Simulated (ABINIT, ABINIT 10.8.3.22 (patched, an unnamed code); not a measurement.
# K2LiAlH6 (Fm-3m): one start, several treatments of the self-energy

Aim: compare treatments of exchange, screening and correlation for the gap of K2LiAlH6 (Fm-3m).

Main program and level: ABINIT 10.8.3.22 (patched build); LDA and many-body steps on it, plane waves.

## 1. The starting structure

The structure is cubic, space group Fm-3m (No. 225). Conventional cell: a = 7.761 Å, b = 7.761 Å, c = 7.761 Å, α = 90.00°, β = 90.00°, γ = 90.00°. Nearest to K lie 12 H at 2.75 Å. Nearest to Li lie 6 H at 2.11 Å. Al has 6 H at 1.77 Å nearest. Nearest to H lie 1 Al at 1.77 Å and 1 Li at 2.11 Å and 4 H at 2.50 Å and 4 K at 2.75 Å. Farther neighbours are not listed.

The cell and positions are those that the Materials Project relaxed with its own functionals (PBE, PBE+U or r2SCAN), kept fixed.

## 2. Empty states on the mesh, 2×2×2 mesh, 224 bands

This step: ABINIT 10.8.3.22 (patched build); DFT, LDA, plane waves, norm-conserving pseudopotentials.

The sums over transitions need many empty states on a uniform mesh; this step solves for them.

run.abi

```
acell 3*1.0 Angstrom
rprim 
  -0.000000000000 3.880349530400 3.880349530400
  3.880349530400 0.000000000000 3.880349530400
  3.880349530400 3.880349530400 0.000000000000
ntypat 4
znucl 19 3 13 1
natom 10
typat 1 1 2 3 4 4 4 4 4 4
xred 
  0.750000000000 0.750000000000 0.750000000000
  0.250000000000 0.250000000000 0.250000000000
  0.500000000000 0.500000000000 0.500000000000
  0.000000000000 -0.000000000000 -0.000000000000
  0.772107360000 0.227892640000 0.227892640000
  0.772107360000 0.227892640000 0.772107360000
  0.227892640000 0.772107360000 0.772107360000
  0.227892640000 0.772107360000 0.227892640000
  0.227892640000 0.227892640000 0.772107360000
  0.772107360000 0.772107360000 0.227892640000
pp_dirpath "pseudos"
pseudos "K.upf, Li.upf, Al.upf, H.upf"
ecut 33
ngkpt 2 2 2
nshiftk 1
shiftk 0 0 0
kptopt 1
chksymbreak 0
iscf -2
irdden 1
istwfk *1
nband 224
nbdbuf 20
tolwfr 1e-09
nstep 60
prtvol 0
indata_prefix "in"
outdata_prefix "out"
tmpdata_prefix "tmp"
```

Run with:

```bash
abinit run.abi > log
```

Numbers of over 12 decimals in the logs are rounded to 6 here.

The program printed:

```text
.Version 10.8.3.22 of ABINIT. v10.8.2 released Aug 2026.

 Symmetries : space group Fm -3 m (#225); Bravais cF (face-center cubic)
[... echo of the input left out ...]
== DATASET  1 ==================================================================
-   mpi_nproc: 1, omp_nthreads: -1 (-1 if OMP is not activated)

--- !DatasetInfo
iteration_state: {dtset: 1, }
dimensions: {natom: 10, nkpt: 3, mband: 224, nsppol: 1, nspinor: 1, nspden: 1, mpw: 7144, }
cutoff_energies: {ecut:  33.0, pawecutdg:  -1.0, }
[...]
2.89365    2.89365    2.90233    2.90233    2.90233    2.91843    2.91843    2.91844
   2.93176    2.93178    2.93750    2.93751    2.93751    2.95621    2.98406    2.99078
 prteigrs : prtvol=0 or 1, do not print more k-points.

== END DATASET(S) ==============================================================
================================================================================

 -outvars: echo values of variables after computation  --------
            nband         224
             nkpt           3
          spgroup         225
 [... the other variables as echoed above ...]

 Calculation completed.
```

Wall time 2.9 min (1 MPI rank of Arm Neoverse V2, shared host); peak memory 0.16 GiB.

This step gave:

* gap: 2.154 eV
* k of the valence top: 0.5, 0.5, 0
* k of the conduction bottom: 0, 0, 0
* least direct gap: 2.726 eV
* k points computed: 3
* lowest point of the top converged band, above the valence top: 70.7784 eV

On this mesh the gap is 2.154 eV.

The density comes from a self-consistent run that is not shown.

## 3. Screening, 2×2×2 mesh, 92 bands, screening to 114.3 eV

The RPA dielectric matrix is built and inverted for each q.

This step: RPA screening on LDA, plane waves, norm-conserving pseudopotentials.

run.abi, as its differences from that of step 2:

```diff
@@ -28,10 +28,11 @@
 chksymbreak 0
-iscf -2
-irdden 1
 istwfk *1
-nband 224
-nbdbuf 20
-tolwfr 1e-09
-nstep 60
-prtvol 0
+occopt 1
+irdwfk 1
+optdriver 3
+nband 92
+ecuteps 4.2
+inclvkb 2
+awtr 1
+symchi 1
 indata_prefix "in"
```

Run with:

```bash
abinit run.abi > log
```

The program printed:

```text
.Version 10.8.3.22 of ABINIT. v10.8.2 released Aug 2026.

 Symmetries : space group Fm -3 m (#225); Bravais cF (face-center cubic)
[... echo of the input left out ...]
== DATASET  1 ==================================================================
-   mpi_nproc: 1, omp_nthreads: -1 (-1 if OMP is not activated)

--- !DatasetInfo
iteration_state: {dtset: 1, }
dimensions: {natom: 10, nkpt: 3, mband: 92, nsppol: 1, nspinor: 1, nspden: 1, mpw: 7144, }
cutoff_energies: {ecut:  33.0, pawecutdg:  -1.0, }
electrons: {nelect:   3.00000000E+01, charge:   0.00000000E+00, occopt:   1.00000000E+00, tsmear:   1.00000000E-02, }

 SCREENING: Calculation of the susceptibility and dielectric matrices

 Based on a program developped by R.W. Godby, V. Olevano, G. Onida, and L. Reining.
 Incorporated in ABINIT by V. Olevano, G.-M. Rignanese, and M. Torrent.
.Using double precision arithmetic ; gwpc =  8

[... cell and pseudopotentials left out ...]
--------------------------------------------------------------------------------

 ==== K-mesh for the wavefunctions ====
 Number of points in the irreducible wedge :     3
[... list of points left out ...]
 Together with 48 symmetry operations and time-reversal symmetry
 yields     8 points in the full Brillouin Zone.

 ==== Q-mesh for the screening function ====
 Number of points in the irreducible wedge :     3
[... list of points left out ...]
 Together with 48 symmetry operations and time-reversal symmetry
 yields     8 points in the full Brillouin Zone.

 setmesh: FFT mesh size selected  =    40x   40x   40
          total number of points  =        64000

 vcoul_init : cutoff-mode = AUXILIARY_FUNCTION
 q-points for optical limit:   1
     1)      0.000010    0.000020    0.000030

- screening: taking advantage of time-reversal symmetry
- Maximum band index for partially occupied states nbvw = 15
- Remaining bands to be divided among processors   nbcw = 77
- Number of bands treated by each node ~77

 Number of electrons calculated from density =   30.0000; Expected =   30.0000
 average of density, n =  0.038044
 r_s =    1.8445
 omega_plasma =   18.8147 [eV]

 calculating chi0 at frequencies [eV] :
  1    0.000000E+00    0.000000E+00
  2    0.000000E+00    1.881467E+01

--------------------------------------------------------------------------------
  q-point number  1        q = ( 0.000000, 0.000000, 0.000000) [r.l.u.]
--------------------------------------------------------------------------------
[... chi0 elements left out ...]
 For q-point:  0.000010 0.000020 0.000030
  dielectric constant =   4.2331
  dielectric constant without local fields =   4.8243

  Average fulfillment of the sum rule on Im[epsilon] for q-point    1 :     60.18  [%]
[... wings left out ...]
  q-point number  2        q = ( 0.500000, 0.000000, 0.000000) [r.l.u.]
--------------------------------------------------------------------------------
[... chi0 elements left out ...]
  Average fulfillment of the sum rule on Im[epsilon] for q-point    2 :     66.55  [%]

 [... 1 further q-points ...]
```

It took 29 s on 1 MPI rank; peak memory 0.46 GiB.

This step gave:

```yaml
eps_infinity_with_local_fields_on_this_mesh_along_the_program_s_q_direction: 4.233
the_same_without_local_fields: 4.824
plasma_frequency: 18.81 eV
plane_waves_in_the_screening_matrix: 331
```

Local fields lower ε∞ by 12 %. On a Γ-centred mesh this coarse the value itself is usually too large, while a short band sum pulls it down.

## 4. G0W0, Godby-Needs plasmon pole

The self-energy is evaluated for the states that the input lists, and the levels follow from it, in one-shot runs by the linearised quasiparticle equation.

This step: G0W0 on LDA, plane waves, norm-conserving pseudopotentials.

run.abi, as its differences from that of step 3:

```diff
@@ -31,8 +31,17 @@
 irdwfk 1
-optdriver 3
+optdriver 4
 nband 92
+gwcalctyp 0
+ecutsigx 33
+symsigma 1
+nkptgw 2
+kptgw 
+  0.5000000000 0.5000000000 0.0000000000
+  0.0000000000 0.0000000000 0.0000000000
+bdgw 
+  14 18
+  14 19
 ecuteps 4.2
-inclvkb 2
-awtr 1
-symchi 1
+irdscr 1
+ppmodel 1
 indata_prefix "in"
```

Run with:

```bash
abinit run.abi > log
```

The program printed:

```text
.Version 10.8.3.22 of ABINIT. v10.8.2 released Aug 2026.

 Symmetries : space group Fm -3 m (#225); Bravais cF (face-center cubic)
[... echo of the input left out ...]
== DATASET  1 ==================================================================
-   mpi_nproc: 1, omp_nthreads: -1 (-1 if OMP is not activated)

--- !DatasetInfo
iteration_state: {dtset: 1, }
dimensions: {natom: 10, nkpt: 3, mband: 92, nsppol: 1, nspinor: 1, nspden: 1, mpw: 7144, }
cutoff_energies: {ecut:  33.0, pawecutdg:  -1.0, }
electrons: {nelect:   3.00000000E+01, charge:   0.00000000E+00, occopt:   1.00000000E+00, tsmear:   1.00000000E-02, }

 SIGMA: Calculation of the GW corrections

 Based on a program developped by R.W. Godby, V. Olevano, G. Onida, and L. Reining.
 Incorporated in ABINIT by V. Olevano, G.-M. Rignanese, and M. Torrent.
.Using double precision arithmetic ; gwpc =  8

[... cell and pseudopotentials left out ...]
--------------------------------------------------------------------------------

 ==== K-mesh for the wavefunctions ====
 Number of points in the irreducible wedge :     3
[... list of points left out ...]
 Together with 48 symmetry operations and time-reversal symmetry
 yields     8 points in the full Brillouin Zone.

 ==== Q-mesh for screening function ====
 Number of points in the irreducible wedge :     3
[... list of points left out ...]
 Together with 48 symmetry operations and time-reversal symmetry
 yields     8 points in the full Brillouin Zone.

 vcoul_init : cutoff-mode = AUXILIARY_FUNCTION
 q-points for optical limit:   1
     1)      0.000010    0.000020    0.000030
 setmesh: FFT mesh size selected  =    54x   54x   54
          total number of points  =       157464

 Number of electrons calculated from density =   30.0000; Expected =   30.0000
 average of density, n =  0.038044
 r_s =    1.8445
 omega_plasma =   18.8147 [eV]

 === KS Band Gaps ===
  >>>> For spin  1
   Minimum direct gap =   2.7262 [eV], located at k-point      :   0.0000  0.0000  0.0000
   Fundamental gap    =   2.1545 [eV], Top of valence bands at :   0.5000  0.5000  0.0000
                                       Bottom of conduction at :   0.0000  0.0000  0.0000
 SIGMA fundamental parameters:
 PLASMON POLE MODEL  1
 number of plane-waves for SigmaX                 7119
 number of plane-waves for SigmaC and W            331
 number of plane-waves for wavefunctions          7119
 number of bands                                    92
 number of independent spin polarizations            1
 number of spinorial components                      1
 number of k-points in IBZ                           3
 number of q-points in IBZ                           3
 number of symmetry operations                      48
 number of k-points in BZ                            8
 number of q-points in BZ                            8
 number of frequencies for dSigma/dE                 9
 frequency step for dSigma/dE [eV]                0.25
 number of omega for Sigma on real axis              0
 max omega for Sigma on real axis  [eV]           0.00
 zcut for avoiding poles [eV]                     0.10

 EPSILON^-1 parameters (SCR file):
 dimension of the eps^-1 matrix on file            331
 dimension of the eps^-1 matrix used               331
 number of plane-waves for wavefunctions          7119
 number of bands                                    92
 number of q-points in IBZ                           3
 number of frequencies                               2
 number of real frequencies                          1
 number of imag frequencies                          1

 matrix elements of self-energy operator (all in [eV])

 Perturbative Calculation

--- !SelfEnergy_ee
iteration_state: {dtset: 1, }
kpoint     : [   0.500,    0.500,    0.000, ]
spin       : 1
KS_gap     :    3.368
QP_gap     :    5.596
Delta_QP_KS:    2.228
data: !SigmaeeData |
     Band     E0 <VxcDFT>   SigX SigC(E0)      Z dSigC/dE  Sig(E)    E-E0       E
       14  -0.020 -10.407 -13.655   2.110   0.775  -0.290 -11.289  -0.882  -0.902
       15   2.200 -11.328 -14.264   1.949   0.800  -0.250 -12.117  -0.789   1.411
       16   5.569  -8.666  -3.769  -3.175   0.835  -0.198  -7.228   1.438   7.007
       17   6.928  -8.995  -3.828  -3.293   0.826  -0.211  -7.448   1.548   8.475
       18   6.928  -8.995  -3.828  -3.293   0.826  -0.211  -7.448   1.548   8.475

--- !SelfEnergy_ee
iteration_state: {dtset: 1, }
kpoint     : [   0.000,    0.000,    0.000, ]
spin       : 1
KS_gap     :    2.726
QP_gap     :    4.628
Delta_QP_KS:    1.902
data: !SigmaeeData |
     Band     E0 <VxcDFT>   SigX SigC(E0)      Z dSigC/dE  Sig(E)    E-E0       E
       14   1.629 -10.927 -13.778   1.927   0.805  -0.243 -11.671  -0.744   0.885
       15   1.629 -10.927 -13.778   1.927   0.805  -0.243 -11.671  -0.744   0.885
       16   4.355  -8.665  -4.226  -3.037   0.826  -0.211  -7.507   1.158   5.513
       17   7.342  -8.598  -3.679  -3.343   0.821  -0.218  -7.305   1.293   8.635
       18   7.342  -8.598  -3.679  -3.343   0.821  -0.218  -7.305   1.293   8.635
       19   7.342  -8.598  -3.679  -3.343   0.821  -0.218  -7.305   1.293   8.635

== END DATASET(S) ==============================================================
================================================================================

 -outvars: echo values of variables after computation  --------
           etotal      0.0000000000E+00
            nband          92
             nkpt           3
          spgroup         225
 [... the other variables as echoed above ...]

 Calculation completed.
```

It took 20 s on 1 MPI rank; peak memory 0.44 GiB.

This step gave:

```yaml
g0w0_gap_on_the_points_computed: 4.102 eV
starting_gap_on_the_mesh: 2.154 eV
k_of_the_valence_top: 0.5, 0.5, 0
k_of_the_conduction_bottom: 0, 0, 0
z_at_the_valence_top: 0.8
z_at_the_conduction_bottom: 0.826
least_direct_g0w0_gap_on_the_computed_points: 4.628 eV
```

The gap on the mesh goes from 2.15 eV to 4.10 eV, a correction of +1.95 eV.

## 5. G0W0, Hybertsen-Louie plasmon pole

run.abi, as its differences from that of step 4:

```diff
@@ -45,3 +45,3 @@
 irdscr 1
-ppmodel 1
+ppmodel 2
 indata_prefix "in"
```

Run with:

```bash
abinit run.abi > log
```

The program printed:

```text
.Version 10.8.3.22 of ABINIT. v10.8.2 released Aug 2026.

 Symmetries : space group Fm -3 m (#225); Bravais cF (face-center cubic)
[... echo of the input left out ...]
== DATASET  1 ==================================================================
-   mpi_nproc: 1, omp_nthreads: -1 (-1 if OMP is not activated)

--- !DatasetInfo
iteration_state: {dtset: 1, }
dimensions: {natom: 10, nkpt: 3, mband: 92, nsppol: 1, nspinor: 1, nspden: 1, mpw: 7144, }
cutoff_energies: {ecut:  33.0, pawecutdg:  -1.0, }
electrons: {nelect:   3.00000000E+01, charge:   0.00000000E+00, occopt:   1.00000000E+00, tsmear:   1.00000000E-02, }

 SIGMA: Calculation of the GW corrections

 Based on a program developped by R.W. Godby, V. Olevano, G. Onida, and L. Reining.
 Incorporated in ABINIT by V. Olevano, G.-M. Rignanese, and M. Torrent.
.Using double precision arithmetic ; gwpc =  8

[... cell and pseudopotentials left out ...]
--------------------------------------------------------------------------------

 ==== K-mesh for the wavefunctions ====
 Number of points in the irreducible wedge :     3
[... list of points left out ...]
 Together with 48 symmetry operations and time-reversal symmetry
 yields     8 points in the full Brillouin Zone.

 ==== Q-mesh for screening function ====
 Number of points in the irreducible wedge :     3
[... list of points left out ...]
 Together with 48 symmetry operations and time-reversal symmetry
 yields     8 points in the full Brillouin Zone.

 vcoul_init : cutoff-mode = AUXILIARY_FUNCTION
 q-points for optical limit:   1
     1)      0.000010    0.000020    0.000030
 setmesh: FFT mesh size selected  =    54x   54x   54
          total number of points  =       157464

 Number of electrons calculated from density =   30.0000; Expected =   30.0000
[...]
number of omega for Sigma on real axis              0
 max omega for Sigma on real axis  [eV]           0.00
 zcut for avoiding poles [eV]                     0.10

 EPSILON^-1 parameters (SCR file):
 dimension of the eps^-1 matrix on file            331
 dimension of the eps^-1 matrix used               331
 number of plane-waves for wavefunctions          7119
 number of bands                                    92
 number of q-points in IBZ                           3
 number of frequencies                               2
 number of real frequencies                          1
 number of imag frequencies                          1

 matrix elements of self-energy operator (all in [eV])

 Perturbative Calculation

--- !SelfEnergy_ee
iteration_state: {dtset: 1, }
kpoint     : [   0.500,    0.500,    0.000, ]
spin       : 1
KS_gap     :    3.368
QP_gap     :    5.697
Delta_QP_KS:    2.328
data: !SigmaeeData |
     Band     E0 <VxcDFT>   SigX SigC(E0)      Z dSigC/dE  Sig(E)    E-E0       E
       14  -0.020 -10.407 -13.655   1.785   0.838  -0.193 -11.633  -1.227  -1.247
       15   2.200 -11.328 -14.264   1.729   0.844  -0.185 -12.347  -1.019   1.182
       16   5.569  -8.666  -3.769  -3.386   0.866  -0.155  -7.357   1.309   6.878
[...]
--- !SelfEnergy_ee
iteration_state: {dtset: 1, }
kpoint     : [   0.000,    0.000,    0.000, ]
spin       : 1
KS_gap     :    2.726
QP_gap     :    4.735
Delta_QP_KS:    2.008
data: !SigmaeeData |
     Band     E0 <VxcDFT>   SigX SigC(E0)      Z dSigC/dE  Sig(E)    E-E0       E
[...]
18   7.342  -8.598  -3.679  -3.517   0.861  -0.161  -7.391   1.207   8.549
       19   7.342  -8.598  -3.679  -3.517   0.861  -0.161  -7.391   1.207   8.549

== END DATASET(S) ==============================================================
================================================================================

 -outvars: echo values of variables after computation  --------
           etotal      0.0000000000E+00
            nband          92
             nkpt           3
          spgroup         225
 [... the other variables as echoed above ...]

 Calculation completed.
```

Wall time 19 s (1 MPI rank); peak memory 0.44 GiB.

Numbers from this step:

* G0W0 gap on the points computed: 4.198 eV
* starting gap on the mesh: 2.154 eV
* k of the valence top: 0.5, 0.5, 0
* k of the conduction bottom: 0, 0, 0
* Z at the valence top: 0.844
* Z at the conduction bottom: 0.862
* least direct G0W0 gap on the computed points: 4.735 eV

Against G0W0 in ABINIT (2×2×2 mesh, 92 bands, screening to 114.3 eV, Godby-Needs plasmon pole), the gap moves by +0.096 eV.

## 6. G0W0, Engel-Farid plasmon pole

run.abi, as its differences from that of step 5:

```diff
@@ -45,3 +45,3 @@
 irdscr 1
-ppmodel 2
+ppmodel 4
 indata_prefix "in"
```

Run with:

```bash
abinit run.abi > log
```

The program printed:

```text
.Version 10.8.3.22 of ABINIT. v10.8.2 released Aug 2026.

 Symmetries : space group Fm -3 m (#225); Bravais cF (face-center cubic)
[... echo of the input left out ...]
== DATASET  1 ==================================================================
-   mpi_nproc: 1, omp_nthreads: -1 (-1 if OMP is not activated)

--- !DatasetInfo
iteration_state: {dtset: 1, }
dimensions: {natom: 10, nkpt: 3, mband: 92, nsppol: 1, nspinor: 1, nspden: 1, mpw: 7144, }
cutoff_energies: {ecut:  33.0, pawecutdg:  -1.0, }
[...]
Band     E0 <VxcDFT>   SigX SigC(E0)      Z dSigC/dE  Sig(E)    E-E0       E
[...]
18   7.342  -8.598  -3.679  -3.398   0.832  -0.201  -7.332   1.266   8.608
       19   7.342  -8.598  -3.679  -3.398   0.832  -0.201  -7.332   1.266   8.608

== END DATASET(S) ==============================================================
================================================================================

 -outvars: echo values of variables after computation  --------
           etotal      0.0000000000E+00
            nband          92
             nkpt           3
          spgroup         225
 [... the other variables as echoed above ...]

 Calculation completed.
```

It took 9.8 s on 1 MPI rank; peak memory 0.44 GiB.

This step gave:

- G0W0 gap on the points computed: 4.103 eV
- starting gap on the mesh: 2.154 eV
- k of the valence top: 0.5, 0.5, 0
- k of the conduction bottom: 0, 0, 0
- least direct G0W0 gap on the computed points: 4.637 eV

Against G0W0 in ABINIT (2×2×2 mesh, 92 bands, screening to 114.3 eV, Godby-Needs plasmon pole), the gap moves by +0.001 eV.

(Continued in part 2 of 2.)

[Paths, hosts, dates, memory and timing lines, banners, echoed tables and standing remarks are left out of the program output.]

[Logs are printed without paths, hosts, clocks, repeated set-up lines and the standing remarks that a program may print on its own settings, such as how far it seeks lower states.]

[Runs of the session that timed out or met a known fault of the program may be left out.]

[Hosts, paths, dates, database ids (printed as entryN), source tags and the programs' standing remarks are cut or masked in the printed files.]

[G0W0 gaps are taken among the corrected bands and points alone; a level outside them can change the order at an edge.]

[Where the unnamed code stands beside ABINIT at settings called matched, ABINIT's density can come from a denser mesh and the files from another edition; pairs whose starting gaps differed by over 0.03 eV were left out, so agreement reads better than it is.]
